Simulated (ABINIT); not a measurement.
# MgO (Fm-3m): a self-consistent loop beyond G0W0, cycle by cycle, part 3 of 4

How far does self-consistency move the gap of MgO (Fm-3m)?

ABINIT 10.8.3; LDA and many-body steps on it, plane waves. Known limits of the many-body steps: not at the basis limit.

So far. Step 11 (QSGW, cycle 3): Against the cycle before, the gap moves by +0.206 eV.

## Step 13: Screening, 6×6×6 mesh, 77 bands, screening to 264 eV

This step: RPA screening on LDA from quasiparticle energies and orbitals, plane waves, norm-conserving pseudopotentials.

Input file run.abi:

```
acell 3*1.0 Angstrom
rprim 
  -0.000000000000 2.097001392700 2.097001392700
  2.097001392700 -0.000000000000 2.097001392700
  2.097001392700 2.097001392700 -0.000000000000
ntypat 2
znucl 12 8
natom 2
typat 1 2
xred 
  0.000000000000 0.000000000000 0.000000000000
  0.500000000000 0.500000000000 0.500000000000
pp_dirpath "pseudos"
pseudos "Mg.upf, O.upf"
ecut 38
ngkpt 6 6 6
nshiftk 1
shiftk 0 0 0
kptopt 1
chksymbreak 0
istwfk *1
occopt 1
irdwfk 1
optdriver 3
nband 77
ecuteps 9.7
inclvkb 2
awtr 1
symchi 1
irdqps 1
gwcalctyp 28
nqptdm 15
qptdm 
  0.1666666667 0.0000000000 0.0000000000
  0.3333333333 0.0000000000 0.0000000000
  0.5000000000 0.0000000000 0.0000000000
  0.1666666667 0.1666666667 0.0000000000
  0.3333333333 0.1666666667 0.0000000000
  0.5000000000 0.1666666667 0.0000000000
  -0.3333333333 0.1666666667 0.0000000000
  -0.1666666667 0.1666666667 0.0000000000
  0.3333333333 0.3333333333 0.0000000000
  0.5000000000 0.3333333333 0.0000000000
  -0.3333333333 0.3333333333 0.0000000000
  0.5000000000 0.5000000000 0.0000000000
  0.5000000000 0.3333333333 0.1666666667
  -0.3333333333 0.3333333333 0.1666666667
  -0.3333333333 0.5000000000 0.1666666667
indata_prefix "in"
outdata_prefix "out"
tmpdata_prefix "tmp"
```

Input file mrgscr.stdin:

```
2
merged
q0_SCR
out_SCR
1
```

The run is started by

```console
> OMP_NUM_THREADS=1 mpirun -n 4 abinit run.abi > log; mrgscr < mrgscr.stdin
```

Log:

```text
.Version 10.8.3 of ABINIT. v10.8.2 released Aug 2026.

 Symmetries : space group Fm -3 m (#225); Bravais cF (face-center cubic)
[... echo of the input left out ...]
== DATASET  1 ==================================================================
-   mpi_nproc: 4, omp_nthreads: 1 (-1 if OMP is not activated)

--- !DatasetInfo
iteration_state: {dtset: 1, }
dimensions: {natom: 2, nkpt: 16, mband: 77, nsppol: 1, nspinor: 1, nspden: 1, mpw: 1411, }
cutoff_energies: {ecut:  38.0, pawecutdg:  -1.0, }
[...]
q-point number  1        q = ( 0.166667, 0.000000, 0.000000) [r.l.u.]
--------------------------------------------------------------------------------
[... chi0 elements left out ...]
  Average fulfillment of the sum rule on Im[epsilon] for q-point    2 :     92.87  [%]

--------------------------------------------------------------------------------
  q-point number  2        q = ( 0.333333, 0.000000, 0.000000) [r.l.u.]
--------------------------------------------------------------------------------
[... chi0 elements left out ...]
  Average fulfillment of the sum rule on Im[epsilon] for q-point    3 :     84.11  [%]

 [... 13 further q-points ...]
```

It took 60 s on 4 MPI ranks of Arm Neoverse V1, shared host; peak memory 0.69 GiB; 4 min of CPU time.

Numbers from this step:

```yaml
plasma_frequency: 34.59 eV
plane_waves_in_the_screening_matrix: 169
```

This screening reads the quasiparticle levels of the cycle before.

## Step 14: QSGW, cycle 4

This step: QSGW on LDA, plane waves, norm-conserving pseudopotentials.

Changes to run.abi since step 13:

```diff
@@ -23,12 +23,10 @@
 irdwfk 1
-optdriver 3
+optdriver 4
 nband 77
-ecuteps 9.7
-inclvkb 2
-awtr 1
-symchi 1
-irdqps 1
 gwcalctyp 28
-nqptdm 15
-qptdm 
+ecutsigx 38
+symsigma 0
+nkptgw 16
+kptgw 
+  0.0000000000 0.0000000000 0.0000000000
   0.1666666667 0.0000000000 0.0000000000
@@ -48,2 +46,24 @@
   -0.3333333333 0.5000000000 0.1666666667
+bdgw 
+  1 15
+  1 15
+  1 15
+  1 15
+  1 15
+  1 15
+  1 15
+  1 15
+  1 15
+  1 15
+  1 15
+  1 15
+  1 15
+  1 15
+  1 15
+  1 15
+ecuteps 9.7
+irdscr 1
+ppmodel 1
+irdqps 1
+rhoqpmix 0.3
 indata_prefix "in"
```

The run is started by

```console
> OMP_NUM_THREADS=1 mpirun -n 4 abinit run.abi > log
```

Log:

```text
.Version 10.8.3 of ABINIT. v10.8.2 released Aug 2026.

 Symmetries : space group Fm -3 m (#225); Bravais cF (face-center cubic)
[... echo of the input left out ...]
== DATASET  1 ==================================================================
-   mpi_nproc: 4, omp_nthreads: 1 (-1 if OMP is not activated)

--- !DatasetInfo
iteration_state: {dtset: 1, }
dimensions: {natom: 2, nkpt: 16, mband: 77, nsppol: 1, nspinor: 1, nspden: 1, mpw: 1411, }
cutoff_energies: {ecut:  38.0, pawecutdg:  -1.0, }
[...]
.  kptgw no:  3; Maximum DeltaE = (  -3.916   0.089) for band index:  1
[...]
.  kptgw no: 15; Maximum DeltaE = (  -1.050   1.291) for band index:  1
.  kptgw no: 16; Maximum DeltaE = (  -1.775  -2.497) for band index:  1

== END DATASET(S) ==============================================================
================================================================================

 -outvars: echo values of variables after computation  --------
           etotal      0.0000000000E+00
            nband          77
             nkpt          16
          spgroup         225
 [... the other variables as echoed above ...]

 Calculation completed.
```

Run time: 9.9 min. Hardware: 4 MPI ranks; peak memory 1.1 GiB.

Numbers from this step:

- quasiparticle gap on the mesh: 8.956 eV
- gap of the density functional on the mesh: 4.817 eV
- k of the valence top: 0, 0, 0
- k of the conduction bottom: 0, 0, 0
- least direct quasiparticle gap on the computed points: 8.956 eV

Against the cycle before, the gap moves by +0.000 eV.

## Step 15: Screening, 6×6×6 mesh, 77 bands, screening to 264 eV

This step: RPA screening on LDA, plane waves, norm-conserving pseudopotentials.

Input file run.abi:

```
acell 3*1.0 Angstrom
rprim 
  -0.000000000000 2.097001392700 2.097001392700
  2.097001392700 -0.000000000000 2.097001392700
  2.097001392700 2.097001392700 -0.000000000000
ntypat 2
znucl 12 8
natom 2
typat 1 2
xred 
  0.000000000000 0.000000000000 0.000000000000
  0.500000000000 0.500000000000 0.500000000000
pp_dirpath "pseudos"
pseudos "Mg.upf, O.upf"
ecut 38
ngkpt 6 6 6
nshiftk 1
shiftk 0 0 0
kptopt 1
chksymbreak 0
istwfk *1
occopt 1
irdwfk 1
optdriver 3
nband 77
ecuteps 9.7
inclvkb 2
awtr 1
symchi 1
gwcalctyp 28
mbpt_sciss 4.592 eV
nqptdm 1
qptdm 
  0 0 0
indata_prefix "in"
outdata_prefix "out"
tmpdata_prefix "tmp"
```

Log:

```text
.Version 10.8.3 of ABINIT. v10.8.2 released Aug 2026.

 Symmetries : space group Fm -3 m (#225); Bravais cF (face-center cubic)
[... echo of the input left out ...]
== DATASET  1 ==================================================================
-   mpi_nproc: 4, omp_nthreads: 1 (-1 if OMP is not activated)

--- !DatasetInfo
iteration_state: {dtset: 1, }
dimensions: {natom: 2, nkpt: 16, mband: 77, nsppol: 1, nspinor: 1, nspden: 1, mpw: 1411, }
cutoff_energies: {ecut:  38.0, pawecutdg:  -1.0, }
[...]
[... chi0 elements left out ...]
 For q-point:  0.000010 0.000020 0.000030
  dielectric constant =   2.5215
  dielectric constant without local fields =   2.6594

  Average fulfillment of the sum rule on Im[epsilon] for q-point    1 :     69.54  [%]
[... wings left out ...]
== END DATASET(S) ==============================================================
================================================================================

 -outvars: echo values of variables after computation  --------
           etotal      0.0000000000E+00
            nband          77
             nkpt          16
          spgroup         225
 [... the other variables as echoed above ...]

 Calculation completed.
```

Wall time 3.6 s (4 MPI ranks); peak memory 0.61 GiB; 14 s of CPU time.

This step gave:

- ε∞ with local fields, on this mesh, along the program's q direction: 2.522
- the same without local fields: 2.659
- plasma frequency: 34.59 eV
- plane waves in the screening matrix: 169

This screening uses the functional's bands under a rigid shift, the mean opening of the cycle before.

## Step 16: Screening, 6×6×6 mesh, 77 bands, screening to 264 eV

This step: RPA screening on LDA from quasiparticle energies and orbitals, plane waves, norm-conserving pseudopotentials.

Changes to run.abi since step 15:

```diff
@@ -29,7 +29,21 @@
 symchi 1
+irdqps 1
 gwcalctyp 28
-mbpt_sciss 4.592 eV
-nqptdm 1
+nqptdm 15
 qptdm 
-  0 0 0
+  0.1666666667 0.0000000000 0.0000000000
+  0.3333333333 0.0000000000 0.0000000000
+  0.5000000000 0.0000000000 0.0000000000
+  0.1666666667 0.1666666667 0.0000000000
+  0.3333333333 0.1666666667 0.0000000000
+  0.5000000000 0.1666666667 0.0000000000
+  -0.3333333333 0.1666666667 0.0000000000
+  -0.1666666667 0.1666666667 0.0000000000
+  0.3333333333 0.3333333333 0.0000000000
+  0.5000000000 0.3333333333 0.0000000000
+  -0.3333333333 0.3333333333 0.0000000000
+  0.5000000000 0.5000000000 0.0000000000
+  0.5000000000 0.3333333333 0.1666666667
+  -0.3333333333 0.3333333333 0.1666666667
+  -0.3333333333 0.5000000000 0.1666666667
 indata_prefix "in"
```

mrgscr.stdin is that of step 13.

The run is started by

```console
> OMP_NUM_THREADS=1 mpirun -n 4 abinit run.abi > log; mrgscr < mrgscr.stdin
```

Log:

```text
.Version 10.8.3 of ABINIT. v10.8.2 released Aug 2026.

 Symmetries : space group Fm -3 m (#225); Bravais cF (face-center cubic)
[... echo of the input left out ...]
== DATASET  1 ==================================================================
-   mpi_nproc: 4, omp_nthreads: 1 (-1 if OMP is not activated)

--- !DatasetInfo
iteration_state: {dtset: 1, }
dimensions: {natom: 2, nkpt: 16, mband: 77, nsppol: 1, nspinor: 1, nspden: 1, mpw: 1411, }
cutoff_energies: {ecut:  38.0, pawecutdg:  -1.0, }
[...]
q-point number  1        q = ( 0.166667, 0.000000, 0.000000) [r.l.u.]
--------------------------------------------------------------------------------
[... chi0 elements left out ...]
  Average fulfillment of the sum rule on Im[epsilon] for q-point    2 :     92.95  [%]

--------------------------------------------------------------------------------
  q-point number  2        q = ( 0.333333, 0.000000, 0.000000) [r.l.u.]
--------------------------------------------------------------------------------
[... chi0 elements left out ...]
  Average fulfillment of the sum rule on Im[epsilon] for q-point    3 :     84.16  [%]

 [... 13 further q-points ...]
```

It took 57 s on 4 MPI ranks; peak memory 0.69 GiB; 3.8 min of CPU time.

This step gave:

```
plasma frequency                    : 34.59 eV
plane waves in the screening matrix : 169
```

This screening reads the quasiparticle levels of the cycle before.

## Step 17: QSGW, cycle 5

This step: QSGW on LDA, plane waves, norm-conserving pseudopotentials.

Changes to run.abi since step 16:

```diff
@@ -23,12 +23,10 @@
 irdwfk 1
-optdriver 3
+optdriver 4
 nband 77
-ecuteps 9.7
-inclvkb 2
-awtr 1
-symchi 1
-irdqps 1
 gwcalctyp 28
-nqptdm 15
-qptdm 
+ecutsigx 38
+symsigma 0
+nkptgw 16
+kptgw 
+  0.0000000000 0.0000000000 0.0000000000
   0.1666666667 0.0000000000 0.0000000000
@@ -48,2 +46,24 @@
   -0.3333333333 0.5000000000 0.1666666667
+bdgw 
+  1 15
+  1 15
+  1 15
+  1 15
+  1 15
+  1 15
+  1 15
+  1 15
+  1 15
+  1 15
+  1 15
+  1 15
+  1 15
+  1 15
+  1 15
+  1 15
+ecuteps 9.7
+irdscr 1
+ppmodel 1
+irdqps 1
+rhoqpmix 0.3
 indata_prefix "in"
```

The run is started by

```console
> OMP_NUM_THREADS=1 mpirun -n 4 abinit run.abi > log
```

Log:

```text
.Version 10.8.3 of ABINIT. v10.8.2 released Aug 2026.

 Symmetries : space group Fm -3 m (#225); Bravais cF (face-center cubic)
[... echo of the input left out ...]
== DATASET  1 ==================================================================
-   mpi_nproc: 4, omp_nthreads: 1 (-1 if OMP is not activated)

--- !DatasetInfo
iteration_state: {dtset: 1, }
dimensions: {natom: 2, nkpt: 16, mband: 77, nsppol: 1, nspinor: 1, nspden: 1, mpw: 1411, }
cutoff_energies: {ecut:  38.0, pawecutdg:  -1.0, }
[...]
.  kptgw no:  3; Maximum DeltaE = (   6.091   0.045) for band index:  1
[...]
.  kptgw no: 15; Maximum DeltaE = (   2.427  -0.050) for band index:  1
.  kptgw no: 16; Maximum DeltaE = (   5.817   0.911) for band index:  1

== END DATASET(S) ==============================================================
================================================================================

 -outvars: echo values of variables after computation  --------
           etotal      0.0000000000E+00
            nband          77
             nkpt          16
          spgroup         225
 [... the other variables as echoed above ...]

 Calculation completed.
```

Run time: 9.8 min. Hardware: 4 MPI ranks; peak memory 1.1 GiB.

This step gave:

```
quasiparticle gap on the mesh                         : 8.876 eV
gap of the density functional on the mesh             : 4.817 eV
k of the valence top                                  : 0, 0, 0
k of the conduction bottom                            : 0, 0, 0
least direct quasiparticle gap on the computed points : 8.876 eV
```

Against the cycle before, the gap moves by −0.080 eV.

## Step 18: Screening, 6×6×6 mesh, 77 bands, screening to 264 eV

This step: RPA screening on LDA, plane waves, norm-conserving pseudopotentials.

Input file run.abi:

```
acell 3*1.0 Angstrom
rprim 
  -0.000000000000 2.097001392700 2.097001392700
  2.097001392700 -0.000000000000 2.097001392700
  2.097001392700 2.097001392700 -0.000000000000
ntypat 2
znucl 12 8
natom 2
typat 1 2
xred 
  0.000000000000 0.000000000000 0.000000000000
  0.500000000000 0.500000000000 0.500000000000
pp_dirpath "pseudos"
pseudos "Mg.upf, O.upf"
ecut 38
ngkpt 6 6 6
nshiftk 1
shiftk 0 0 0
kptopt 1
chksymbreak 0
istwfk *1
occopt 1
irdwfk 1
optdriver 3
nband 77
ecuteps 9.7
inclvkb 2
awtr 1
symchi 1
gwcalctyp 28
mbpt_sciss 4.531 eV
nqptdm 1
qptdm 
  0 0 0
indata_prefix "in"
outdata_prefix "out"
tmpdata_prefix "tmp"
```

Log:

```text
.Version 10.8.3 of ABINIT. v10.8.2 released Aug 2026.

 Symmetries : space group Fm -3 m (#225); Bravais cF (face-center cubic)
[... echo of the input left out ...]
== DATASET  1 ==================================================================
-   mpi_nproc: 4, omp_nthreads: 1 (-1 if OMP is not activated)

--- !DatasetInfo
iteration_state: {dtset: 1, }
dimensions: {natom: 2, nkpt: 16, mband: 77, nsppol: 1, nspinor: 1, nspden: 1, mpw: 1411, }
cutoff_energies: {ecut:  38.0, pawecutdg:  -1.0, }
[...]
[... chi0 elements left out ...]
 For q-point:  0.000010 0.000020 0.000030
  dielectric constant =   2.5267
  dielectric constant without local fields =   2.6654

  Average fulfillment of the sum rule on Im[epsilon] for q-point    1 :     69.48  [%]
[... wings left out ...]
== END DATASET(S) ==============================================================
================================================================================

 -outvars: echo values of variables after computation  --------
           etotal      0.0000000000E+00
            nband          77
             nkpt          16
          spgroup         225
 [... the other variables as echoed above ...]

 Calculation completed.
```

Run time: 3.6 s. Hardware: 4 MPI ranks; peak memory 0.61 GiB; 14 s of CPU time.

Numbers from this step:

- ε∞ with local fields, on this mesh, along the program's q direction: 2.527
- the same without local fields: 2.665
- plasma frequency: 34.59 eV
- plane waves in the screening matrix: 169

This screening uses the functional's bands under a rigid shift, the mean opening of the cycle before.

## Step 19: Screening, 6×6×6 mesh, 77 bands, screening to 264 eV

This step: RPA screening on LDA from quasiparticle energies and orbitals, plane waves, norm-conserving pseudopotentials.

Changes to run.abi since step 18:

```diff
@@ -29,7 +29,21 @@
 symchi 1
+irdqps 1
 gwcalctyp 28
-mbpt_sciss 4.531 eV
-nqptdm 1
+nqptdm 15
 qptdm 
-  0 0 0
+  0.1666666667 0.0000000000 0.0000000000
+  0.3333333333 0.0000000000 0.0000000000
+  0.5000000000 0.0000000000 0.0000000000
+  0.1666666667 0.1666666667 0.0000000000
+  0.3333333333 0.1666666667 0.0000000000
+  0.5000000000 0.1666666667 0.0000000000
+  -0.3333333333 0.1666666667 0.0000000000
+  -0.1666666667 0.1666666667 0.0000000000
+  0.3333333333 0.3333333333 0.0000000000
+  0.5000000000 0.3333333333 0.0000000000
+  -0.3333333333 0.3333333333 0.0000000000
+  0.5000000000 0.5000000000 0.0000000000
+  0.5000000000 0.3333333333 0.1666666667
+  -0.3333333333 0.3333333333 0.1666666667
+  -0.3333333333 0.5000000000 0.1666666667
 indata_prefix "in"
```

mrgscr.stdin is that of step 16.

The run is started by

```console
> OMP_NUM_THREADS=1 mpirun -n 4 abinit run.abi > log; mrgscr < mrgscr.stdin
```

Log:

```text
.Version 10.8.3 of ABINIT. v10.8.2 released Aug 2026.

 Symmetries : space group Fm -3 m (#225); Bravais cF (face-center cubic)
[... echo of the input left out ...]
== DATASET  1 ==================================================================
-   mpi_nproc: 4, omp_nthreads: 1 (-1 if OMP is not activated)

--- !DatasetInfo
iteration_state: {dtset: 1, }
dimensions: {natom: 2, nkpt: 16, mband: 77, nsppol: 1, nspinor: 1, nspden: 1, mpw: 1411, }
cutoff_energies: {ecut:  38.0, pawecutdg:  -1.0, }
[...]
q-point number  1        q = ( 0.166667, 0.000000, 0.000000) [r.l.u.]
--------------------------------------------------------------------------------
[... chi0 elements left out ...]
  Average fulfillment of the sum rule on Im[epsilon] for q-point    2 :     93.01  [%]

--------------------------------------------------------------------------------
  q-point number  2        q = ( 0.333333, 0.000000, 0.000000) [r.l.u.]
--------------------------------------------------------------------------------
[... chi0 elements left out ...]
  Average fulfillment of the sum rule on Im[epsilon] for q-point    3 :     84.19  [%]

 [... 13 further q-points ...]
```

Run time: 56 s. Hardware: 4 MPI ranks; peak memory 0.69 GiB.

This step gave:

| Quantity | Value |
| --- | --- |
| plasma frequency | 34.59 eV |
| plane waves in the screening matrix | 169 |

This screening reads the quasiparticle levels of the cycle before.

## Step 20: QSGW, cycle 6

This step: QSGW on LDA, plane waves, norm-conserving pseudopotentials.

Changes to run.abi since step 19:

```diff
@@ -23,12 +23,10 @@
 irdwfk 1
-optdriver 3
+optdriver 4
 nband 77
-ecuteps 9.7
-inclvkb 2
-awtr 1
-symchi 1
-irdqps 1
 gwcalctyp 28
-nqptdm 15
-qptdm 
+ecutsigx 38
+symsigma 0
+nkptgw 16
+kptgw 
+  0.0000000000 0.0000000000 0.0000000000
   0.1666666667 0.0000000000 0.0000000000
@@ -48,2 +46,24 @@
   -0.3333333333 0.5000000000 0.1666666667
+bdgw 
+  1 15
+  1 15
+  1 15
+  1 15
+  1 15
+  1 15
+  1 15
+  1 15
+  1 15
+  1 15
+  1 15
+  1 15
+  1 15
+  1 15
+  1 15
+  1 15
+ecuteps 9.7
+irdscr 1
+ppmodel 1
+irdqps 1
+rhoqpmix 0.3
 indata_prefix "in"
```

The run is started by

```console
> OMP_NUM_THREADS=1 mpirun -n 4 abinit run.abi > log
```

Log:

```text
.Version 10.8.3 of ABINIT. v10.8.2 released Aug 2026.

 Symmetries : space group Fm -3 m (#225); Bravais cF (face-center cubic)
[... echo of the input left out ...]
== DATASET  1 ==================================================================
-   mpi_nproc: 4, omp_nthreads: 1 (-1 if OMP is not activated)

--- !DatasetInfo
iteration_state: {dtset: 1, }
dimensions: {natom: 2, nkpt: 16, mband: 77, nsppol: 1, nspinor: 1, nspden: 1, mpw: 1411, }
cutoff_energies: {ecut:  38.0, pawecutdg:  -1.0, }
[...]
.  kptgw no:  3; Maximum DeltaE = (  -7.053  -2.390) for band index:  1
[...]
.  kptgw no: 15; Maximum DeltaE = (   4.908   1.270) for band index:  1
.  kptgw no: 16; Maximum DeltaE = (  -2.272  -2.062) for band index:  1

== END DATASET(S) ==============================================================
================================================================================

 -outvars: echo values of variables after computation  --------
           etotal      0.0000000000E+00
            nband          77
             nkpt          16
          spgroup         225
 [... the other variables as echoed above ...]

 Calculation completed.
```

The job ended after 9.7 min (4 MPI ranks; peak memory 1.1 GiB).

Numbers from this step:

```
quasiparticle gap on the mesh                         : 8.832 eV
gap of the density functional on the mesh             : 4.817 eV
k of the valence top                                  : 0, 0, 0
k of the conduction bottom                            : 0, 0, 0
least direct quasiparticle gap on the computed points : 8.832 eV
```

Against the cycle before, the gap moves by −0.044 eV.

(Continued in part 4 of 4.)

[Paths, hosts, dates, memory and timing lines, banners, echoed tables and standing remarks are left out of the program output.]

[Logs are printed without paths, hosts, clocks, repeated set-up lines and the standing remarks that a program may print on its own settings, such as how far it seeks lower states.]

[Runs of the session that timed out or met a known fault of the program may be left out.]

[Hosts, paths, dates, database ids (printed as entryN), source tags and the programs' standing remarks are cut or masked in the printed files.]

[G0W0 gaps are taken among the corrected bands and points alone; a level outside them can change the order at an edge.]

[Where the unnamed code stands beside ABINIT at settings called matched, ABINIT's density can come from a denser mesh and the files from another edition; pairs whose starting gaps differed by over 0.03 eV were left out, so agreement reads better than it is.]
